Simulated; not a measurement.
# Charge state +2 of Sb_Zn in ZnS (F-43m), part 2 of 2

Wanted: the geometry of Sb_Zn at charge +2 in ZnS (F-43m), and the states that it brings. We take a cell of 54 host atoms with 1 Zn taken out and 1 Sb put in.

Plane-wave PAW DFT, r2SCAN; relaxation and single points of a defect supercell at fixed charge in a uniform background.

So far: The structure; Geometry, r2SCAN.

### 3. Single point

Level of this step: plane-wave PAW DFT, r2SCAN; single point of a charged defect supercell on the structure relaxed with r2SCAN; PAW set soft_1.

Defect states can disperse in a cell of this size, so the energy is taken again at a 2×2×2 shifted mesh, on the relaxed structure. This run also reports how far each state near the gap is spread, and the spin density at the nuclei.

The sampling is now a 2×2×2 shifted mesh.

File qp2_M1.point/input.yaml:

```yaml
crystal:
  checkpoint: "../qp2_M1.relax.run"
  host: checkpoint
total_charge: 2
basis:
  ecutwfc: 500
  xc_grid: 2
hamiltonian:
  xc: r2scan
  pseudopotentials: { kind: paw, paw: { folder: soft_1 } }
kpoints:
  mp_grid: { grid: [2, 2, 2], shift: [0.5, 0.5, 0.5] }
magnetization:
  spin_polarized: true
  initial_magnetization: 1
  spin_locking: { lock_magnetization: hard }
scf:
  occupations: { method: fermi_dirac, width: 0.01 }
  max_iter: 80
output:
  forces: true
  eigenvalues: true
  charged_corrections:
    epsilon: 6.09
    static_epsilon: 9.21
    defect_position: [0.666667, 0.333333, 0.666667]
  eigenstates: { localisation: true }
  populations: true
  efg: {}
  band_densities: [{ bands: [v1, v1] }, { bands: [c1, c1] }]
  write_density: true
  write_potential: true
  volumetric_format: npy
checkpoint:
  read: "../qp2_M1.relax.run"
  write: "../qp2_M1.point.run"
  compress: false
  write_wavefunctions: false
  write_every: 100000
```

Launch:

```bash
dft run input.yaml --threads 4 --pin off --max-ram 15073MiB --backend cpu --events-out ev --progress --plain --runs-dir out
```

Numbers of over 12 decimals in the logs are rounded to 6 here.

Log:

```text
[...]
crystal.checkpoint: the structure is that of <dir>, a `relax` run, at its step 6: its result, under r2scan at a charge of 2 e; 54 atoms read, 0 with a starting moment; crystal.structure_sha256 for this input is
Sb: output.efg is read without spin–orbit coupling, which moves field gradients at and beside such atoms by some per cent and up to a factor of two; PAW files take it under magnetization.noncollinear and magnetization.spin_orbit
[...]
Crystal: 54 atoms, lattice volume = 1057.178 Å³
Basis set: ecut = 500 eV, 26813 PW (Γ), exchange–correlation on 180×180×180 points (8 copies of the dense FFT grid, shifted against one another)
Bands: 298, of which v1, the nominal top of the filled ones, is band 244 counted from 1 (243 counted from 0)
Symmetry: 1 space group operations
[...]
k-points: 4 of 8 (time reversal used)
[...]
Stability of the state it starts from, as read at its close in the collinear treatment: not read, because the mixer in use, unlike msr1, does not test its closes by its own steps (another_mixer); its run was given moments
Starting moments: Σ|m| = 1 μB on 54 of 54 sites; this step starts from the density that it was given
[...]
SCF iter  12: F=-117487.041950 eV  HF=-117487.041950 eV  |F-HF|=5.56e-9  |Δ(HF+E_count)|=   1.32e-9  Δρ=7.85e-7 (↑7.85e-7 ↓7.85e-7)  dr2=2.06e-8  dr2_τ=2.13e-10  dr2_m=2.81e-10  M=1.000 μB ∫|m|=1.233 μB  ethr=8.71e-12  ⟨swp⟩=8.0  Hψ=15508  notcnv=0
SCF 1 converged in 12 iterations: F = -117487.041950 eV  dr2 = 2.06e-8
[...]
this state was not tested for a lower state beside it, because the mixer in use, unlike msr1, does not test its closes by its own steps (another_mixer; see scf.mixing.algorithm and scf.lower_state_search)
SCF converged after 12 iterations
Magnetization: 1.0000 μB (244.0000 up, 243.0000 down)
Absolute magnetization: 1.2088 μB (∫|ρ↑−ρ↓|, with the PAW one-centre terms)
[...]
Per-site moments (μB) at R_I (Å): [(2.947975085173649e-5, 0.958131), (0.00947171, 0.949956), (2.876599293468982e-5, 0.953796), [... 51 left out ...]
Free energy (F): -117487.041950 eV
[...]
Internal energy: -117487.041950 eV  (E = F + TS)
E sigma→0 (E₀):  -117487.041950 eV
Fermi energy:    6.485434 (↑ 7.387289, ↓ 6.188918) eV
[...]
--- Forces (eV/Å), atoms counted from 1 ---
  atom   1  Zn     0.03470733     0.02252786     0.03559527
  atom   2  S     -0.03574781    -0.02268111    -0.03475470
  [... 8 atoms left out ...]
  atom  11  Zn     0.01075502     0.02443019     0.02397837
  [... 10 atoms left out ...]
  atom  22  S     -0.11499850    -0.11562371    -0.11523737
  [... 1 atom left out ...]
  atom  24  S      0.06035746     0.06027850    -0.09023312
  [... 3 atoms left out ...]
  atom  28  S      0.06214661    -0.09118904     0.06221031
  atom  29  Zn    -0.01224357     0.04541286     0.04456170
  [... 10 atoms left out ...]
  atom  40  S     -0.09110202     0.06183131     0.06183822
  atom  41  Zn     0.04586163    -0.01072278     0.04530024
  [... 1 atom left out ...]
  atom  43  Zn     0.02498465     0.02387378     0.01086755
  [... 3 atoms left out ...]
  atom  47  Sb     0.00980919     0.00920302     0.00818260
  [... 5 atoms left out ...]
  atom  53  Zn     0.02398903     0.01004456     0.02235582
  [... 1 atom left out ...]
  max |Σ_I F_I| component: 2.66e-4 eV/Å
--- PAW observables at the nuclei: V_zz in 10²¹ V/m², potentials from the cell's mean, atoms counted from 1 ---
  [... 20 lines on atoms farther from the defect left out ...]
  atom  11  Zn V_zz =    +3.977984   η = 0.0502   by run symmetry: allowed
            electrostatic potential = -3942.548071 V   contact ρ = 169878.477078 e/Å³   contact ρ_s (e/Å³): all electrons -0.072414, valence -0.068993
  [... 20 lines on atoms farther from the defect left out ...]
  atom  22  S  V_zz =   +11.025593   η = 0.0001   by run symmetry: allowed
[...]
atom  24  S  V_zz =   +10.351778   η = 0.0240   by run symmetry: allowed
[...]
atom  28  S  V_zz =   +10.378486   η = 0.0237   by run symmetry: allowed
[...]
atom  29  Zn V_zz =    +4.663709   η = 0.0193   by run symmetry: allowed
[...]
atom  40  S  V_zz =   +10.372172   η = 0.0238   by run symmetry: allowed
[...]
atom  41  Zn V_zz =    +4.658961   η = 0.0167   by run symmetry: allowed
[...]
atom  43  Zn V_zz =    +3.971724   η = 0.0474   by run symmetry: allowed
[...]
atom  47  Sb V_zz =    -0.253554   η = 0.0489   by run symmetry: allowed
[...]
atom  53  Zn V_zz =    +3.989378   η = 0.0501   by run symmetry: allowed
[...]
--- Charged-cell corrections in eV (Makov–Payne, q = +2.000 e, ε = 6.090 of the electrons, 9.210 with the ions) ---
[...]
E_corr1          = +1.340772  (monopole, q²α_M/2εL)
  F Makov-Payne    = n/a  (the rows are of the electrons' constant alone; dft place-levels tells what screens the charge)
[...]
--- Band table (eV; the first three rows and the last of 8) ---
[...]
[... further k-points left out ...]
--- Löwdin populations: 54 sites ---
  site symbol       q [e]    m [muB]
     0     Zn     10.6654     0.0000
     1      S      7.1064     0.0111
  [... 8 atoms left out ...]
    10     Zn     10.6697    -0.0005
  [... 10 atoms left out ...]
    21      S      6.7677     0.1755
  [... 1 atom left out ...]
    23      S      6.7757     0.2026
  [... 3 atoms left out ...]
    27      S      6.7753     0.2007
    28     Zn     10.6700    -0.0002
  [... 10 atoms left out ...]
    39      S      6.7754     0.2010
    40     Zn     10.6700    -0.0002
  [... 1 atom left out ...]
    42     Zn     10.6697    -0.0005
  [... 3 atoms left out ...]
    46     Sb     14.0315     0.1623
  [... 5 atoms left out ...]
    52     Zn     10.6697    -0.0005
  [... 1 atom left out ...]
  spilling = 0.010145 (of n_electrons = 487.000000)
--- Band densities, each state counted as filled ---
  window                                       electrons  max residual (eV)  cut levels
  bands: [v1, v1]                    1.000000 + 1.000000             2.3e-4           0
  bands: [c1, c1]                    1.000000 + 1.000000             3.3e-4           0
```

It took 8 min on 4 threads of Arm Neoverse V1, shared host; peak memory 8.2 GiB.

In the SCF lines HF is the Harris–Foulkes energy and dr2 the Hartree energy of the density residual, in eV; the loop may stop once dr2 is under the threshold and the program's other checks hold. Hψ counts applications of the Hamiltonian.

Under r2SCAN at a 2×2×2 shifted mesh the largest force component on this structure is 0.12 eV/Å, so it isn't at rest in these settings.

From eigenstates.tsv, first k-point; energies on the run's zero. The participation number counts the atoms that a state is spread over, of 54; bands count from 0.

| spin | band | energy (eV) | occupation | participation | largest share on | share |
| --- | --- | --- | --- | --- | --- | --- |
| down | 237 | 5.119 | 1.00 | 34.4 | S6 | 0.04 |
| down | 238 | 5.242 | 1.00 | 35.3 | S14 | 0.06 |
| down | 239 | 5.300 | 1.00 | 40.7 | S14 | 0.04 |
| down | 240 | 5.300 | 1.00 | 40.7 | S14 | 0.04 |
| down | 241 | 5.733 | 1.00 | 36.7 | S8 | 0.05 |
| down | 242 | 5.733 | 1.00 | 36.7 | S18 | 0.05 |
| down | 243 | 6.638 | 0.00 | 7.5 | Sb47 | 0.18 |
| down | 244 | 8.687 | 0.00 | 6.3 | Sb47 | 0.34 |
| down | 245 | 8.706 | 0.00 | 6.1 | Sb47 | 0.35 |
| down | 246 | 8.707 | 0.00 | 6.1 | Sb47 | 0.35 |
| down | 247 | 9.068 | 0.00 | 52.5 | Zn3 | 0.02 |
| up | 238 | 5.232 | 1.00 | 34.2 | S14 | 0.06 |
| up | 239 | 5.289 | 1.00 | 39.9 | S14 | 0.04 |
| up | 240 | 5.289 | 1.00 | 39.9 | S14 | 0.04 |
| up | 241 | 5.724 | 1.00 | 35.9 | S8 | 0.05 |
| up | 242 | 5.724 | 1.00 | 35.9 | S18 | 0.05 |
| up | 243 | 6.069 | 1.00 | 7.6 | Sb47 | 0.18 |
| up | 244 | 8.455 | 0.00 | 5.3 | Sb47 | 0.38 |
| up | 245 | 8.469 | 0.00 | 5.3 | Sb47 | 0.39 |
| up | 246 | 8.472 | 0.00 | 5.3 | Sb47 | 0.39 |
| up | 247 | 9.042 | 0.00 | 52.4 | Zn7 | 0.02 |
| up | 248 | 9.737 | 0.00 | 42.1 | Zn29 | 0.04 |

Under r2SCAN at the first k-point of a 2×2×2 shifted mesh, the highest filled state is spin up, spread over 8 of 54 atoms, and the lowest empty one, 0.57 eV above it, is spin down, spread over 7 of 54 atoms.

Valence electrons by atom (Löwdin), nearest atoms first, with the excess over far atoms of the same element, which can also hold differences between inequivalent host sites (the log counts sites from 0):

| atom | distance from the centre (Å) | electrons | excess |
| --- | --- | --- | --- |
| Sb47 | 0.02 | 14.031 | - |
| S22 | 2.47 | 6.768 | -0.343 |
| S40 | 2.51 | 6.775 | -0.335 |
| S28 | 2.51 | 6.775 | -0.335 |
| S24 | 2.51 | 6.776 | -0.335 |
| Zn43 | 3.90 | 10.670 | 0.003 |
| Zn11 | 3.90 | 10.670 | 0.003 |
| Zn53 | 3.90 | 10.670 | 0.003 |

The largest moments in the atoms' spheres: S24 0.15, S40 0.15, S28 0.15, S22 0.13, Sb47 0.11, S20 0.01 μB.

Contact couplings A = (2/3) μ0 ge μB gN μN ρs / (2S h), for each element's most abundant magnetic isotope:

```csv
atom,isotope,distance from the centre (Å),contact spin density (e/Å³),A (MHz)
Sb47,121Sb,0.02,58.9,9395.1
S24,33S,2.51,1.08,55.0
S40,33S,2.51,1.07,54.6
S28,33S,2.51,1.07,54.6
S22,33S,2.47,0.928,47.2
S2,33S,5.88,0.108,5.5
S32,33S,5.88,0.108,5.5
S16,33S,5.88,0.107,5.4
S20,33S,5.87,0.0871,4.4
S4,33S,5.87,0.0861,4.4
```

Spin density in the ac plane at fractional y = 0.333, through the centre, with atoms of Zn and Sb within 0.45 Å of it.

Values in units of 1e-2 e/Å³, 13 rows by 16 columns, each cell a mean:
```
 0.0  0.0  0.0  0.0  0.0  0.1 -0.1 -0.2  0.0 -0.1  0.0  0.1  0.0  0.0  0.0  0.0
 0.0  0.0  0.0  0.0  0.0  0.0  0.0  0.1  2.0  2.6  0.4  0.0  0.0  0.0  0.0  0.0
 0.0  0.0  0.0  0.0  0.0  0.0  0.0  0.0  0.0  0.0  0.0  0.1  0.0  0.0  0.0  0.0
 0.1  0.0  0.0  0.0  0.1  0.1  0.0  0.0  0.4  2.8  0.4  2.9  0.4  0.0  0.0  0.1
 0.3  0.0  0.0  0.0  0.1  0.3 -0.1  0.0  0.6  0.8 -2.2 -0.1  0.7  0.4  0.3  0.0
 0.0  0.0  0.1  0.1  0.1  0.0  0.0 -0.1  1.2  2.2  0.5  2.4  0.3  1.5  2.3 -0.2
 0.2  0.1  0.0  0.0  0.0  0.0  0.0  0.2  0.1  0.4  0.4  0.0  0.0  0.3  0.8 -0.2
 0.1  0.1  0.0  0.0  0.0  0.0  0.0  0.0  0.1 -0.1 -0.1  0.0  0.0  0.0 -0.1 -0.2
 0.3  0.0  0.0  0.0  0.0  0.0  0.0  0.0  0.0  0.0  0.3  0.1  0.0  0.0  0.0  0.1
 0.1  0.0  0.1  0.1  0.0  0.0  0.0  0.0  0.1  0.1  0.1  0.1  0.0  0.0  0.0  0.0
 0.0  0.0  0.0  0.1  0.1  0.0  0.0  0.0  0.1  0.1  0.0  0.0  0.0  0.0  0.0  0.0
 0.0  0.0  0.0  0.0  0.0  0.0  0.0  0.1  0.0  0.0  0.0  0.0  0.0  0.0  0.0  0.0
 0.0  0.0  0.0  0.0  0.2  0.3  0.0  0.2  0.2  0.0  0.3  0.1  0.0  0.0  0.0  0.0
```
Columns run along a (11.4 Å), rows up along c (11.4 Å). Atoms in or near the plane, at fractional coordinates: Zn at (0.00, 0.00), Zn at (0.01, 0.32), Zn at (0.00, 0.67), Zn at (0.32, 0.01), Zn at (0.33, 0.33), Zn at (0.32, 0.67), Zn at (0.67, 0.00), Zn at (0.67, 0.32), Sb at (0.67, 0.67).

Electrostatic potential energy in the ac plane at fractional y = 0.333, through the centre, with atoms of Zn and Sb within 0.45 Å of it. With pseudopotentials it is smooth inside the atoms' cores, unlike the true potential.

Ten even steps from '0' (-58 eV) to '9' (10 eV), each cell a mean:
```
01489999841137999998510269999962
54689878887568998789875679987897
99999976799999998778999999986789
99999998889999999988999999998889
99999999999999999998999999999999
89999998778999999876678999999877
36899998422589999864335799999742
01599998400158999974333479999840
11489999841037999986433358999973
65689878887568998888754468988898
99999976799999998778988788987789
99999998889999999888999999998889
99999999999999999999999999999999
99999999878999999998899999999988
58999998632589999986447999999854
03799999610048999985101589999830
00489999851026999997300279999961
43479878887557998788853479987887
88899976799999998768998889986789
99999998889999999888999999998889
99999999999999999999999999999999
99999998778999999998789999999888
47999997422589999985225899999742
02799998400158999995100489999730
```
Columns run along a (11.4 Å; values clipped at the 3rd and 97th percentile), rows up along c (11.4 Å). Atoms in or near the plane, at fractional coordinates: Zn at (0.00, 0.00), Zn at (0.01, 0.32), Zn at (0.00, 0.67), Zn at (0.32, 0.01), Zn at (0.33, 0.33), Zn at (0.32, 0.67), Zn at (0.67, 0.00), Zn at (0.67, 0.32), Sb at (0.67, 0.67).

Valence density in the ac plane at fractional y = 0.333, through the centre, with atoms of Zn and Sb within 0.45 Å of it. It is the smooth field of the valence electrons, not physical close to the nuclei.

Ten steps, logarithmic in the rise over the least value, from '_' (0 e/Å³) to '@' (31 e/Å³), each cell a mean:
```
%%##--..........::==####==..............--####++::..........::**
----::....::::::::..::::::......::::::....::--::....::::::::..::
..______....::::::....________....::::::..________....::::::::..
__________....::::....__________..........____________..::::::..
______________........____________........______________........
..____________..::::..______________..::::::..____________..::::
++::..________..--**++--..__________::==**++--..__________..--**
@@##--..______..--##@@##--..________..==##%%##==..________..==%%
%%##==..........::==####==............::++####++::..........::==
::--::....::::::::..::--::......::::::..::--==--::......::::....
________....::::::....________..::::::::................::::::..
__________....::::....__________..::::::..____________....::::..
______________........____________........______________........
..____________........______________........______________......
--..__________..::==++--..__________..::----::____________..::==
%%**::________..::**@@%%==..________..--**@@##--..________..==##
@@%%==............--##%%++::..........::++@@%%++::..........::**
====--....::::::::..::----::....::::::..::--==--::..::::::::..::
............::::::........____..::::::::..............::::::::..
__________....::::....__________..::::::....__________..::::::..
______________........____________..........____________........
..____________..::::..______________....::..______________......
==::__________..--****--..__________..--++**==..__________::==++
@@**::________..--%%@@##--..________..--##@@%%==..________..++%%
```
Columns run along a (11.4 Å), rows up along c (11.4 Å). Atoms in or near the plane, at fractional coordinates: Zn at (0.00, 0.00), Zn at (0.01, 0.32), Zn at (0.00, 0.67), Zn at (0.32, 0.01), Zn at (0.33, 0.33), Zn at (0.32, 0.67), Zn at (0.67, 0.00), Zn at (0.67, 0.32), Sb at (0.67, 0.67).

From the caveats of place-levels on the r2SCAN run of this state at a 2×2×2 shifted mesh, each cut to its opening words:

- charge +2 (1 μB): it parts from the run that its charge is read beside by 2 carriers, of which the mean alone is read, by its potential at epsilon 6.09, taken for that of held [...]
- charge +2 (1 μB): its alignment with the host at atomic sites is doubtful: the mean over the far sites moves by -0.0846 eV from their farther parts to their nearer, more than [...]
- charge +2 (1 μB): flagged: stability check not made

### 4. Results

```yaml
charge: +2
total_moment: 1.00 μB, locked in the input
energy_gained_in_the_first_finished_relaxation_of_this_state_as_set_up: 1.89 eV, from the randomly displaced start
largest_displacement_from_the_ideal_sites: 0.18 Å
neighbours_of_sb47: S 2.49, S 2.50, S 2.50, S 2.51, Zn 3.89, Zn 3.89, Zn 3.89, Zn 3.92, Zn 3.92, Zn 3.92, Zn 3.92, Zn 3.92, Zn 3.92, Zn 3.93 Å
correction_by_place_levels_image_charge_and_alignment_r2scan: 1.18 eV
move_of_sb47_off_its_site: 0.02 Å
highest_filled_state_at_the_first_k_point: spin up, spread over 8 of 54 atoms
lowest_empty_state_at_the_first_k_point: 0.57 eV above it, spin down, spread over 7 of 54 atoms
largest_moment_in_an_atom_s_sphere: 0.15 μB on S24; 2 others come within a tenth of that
largest_contact_hyperfine_coupling: 9395 MHz (121Sb, Sb47)
```

What this shows: At charge +2 the cell relaxes by 1.89 eV from its start (a figure that depends in part on that start) in its first finished relaxation; after the last one (r2SCAN) atoms stand up to 0.18 Å from the ideal sites; at the first k-point the highest filled state is spread over 8 of 54 atoms and the lowest empty one lies 0.57 eV above it. place-levels (r2SCAN) holds charge +2 at 1 μB, and puts (+2/+1) at 0.26 eV above the valence top, with a gap of 2.70 eV. The energy fell by 1.894 eV from the randomly displaced start; against the sites as typed, S24 ends farthest off, by 0.18 Å, once the mean shift is taken out. Against a neutral run at the same places, place-levels reads the difference in charge as narrow (1.34 Å where it is widest against the cell, wide from 1.62 Å); the carrier so read can be that of either run. Limits: r2SCAN makes the gap too small and tends to spread out bound carriers; spin–orbit coupling, which can matter with heavy atoms, is left out; force components of up to 0.12 eV/Å remain in a run at the final settings.

[Logs are printed without paths, hosts, clocks, repeated set-up lines and the standing remarks that a program may print on its own settings, such as how far it seeks lower states.]

[Hosts, paths, dates, database ids (printed as entryN), source tags and the programs' standing remarks are cut or masked in the printed files.]

[A defect's name tells the site on which it was built; relaxed atoms can leave that site.]

[For some hosts the program warned that the k-mesh of the response run may be too coarse for force constants and the static dielectric constant; such warnings are not shown here.]
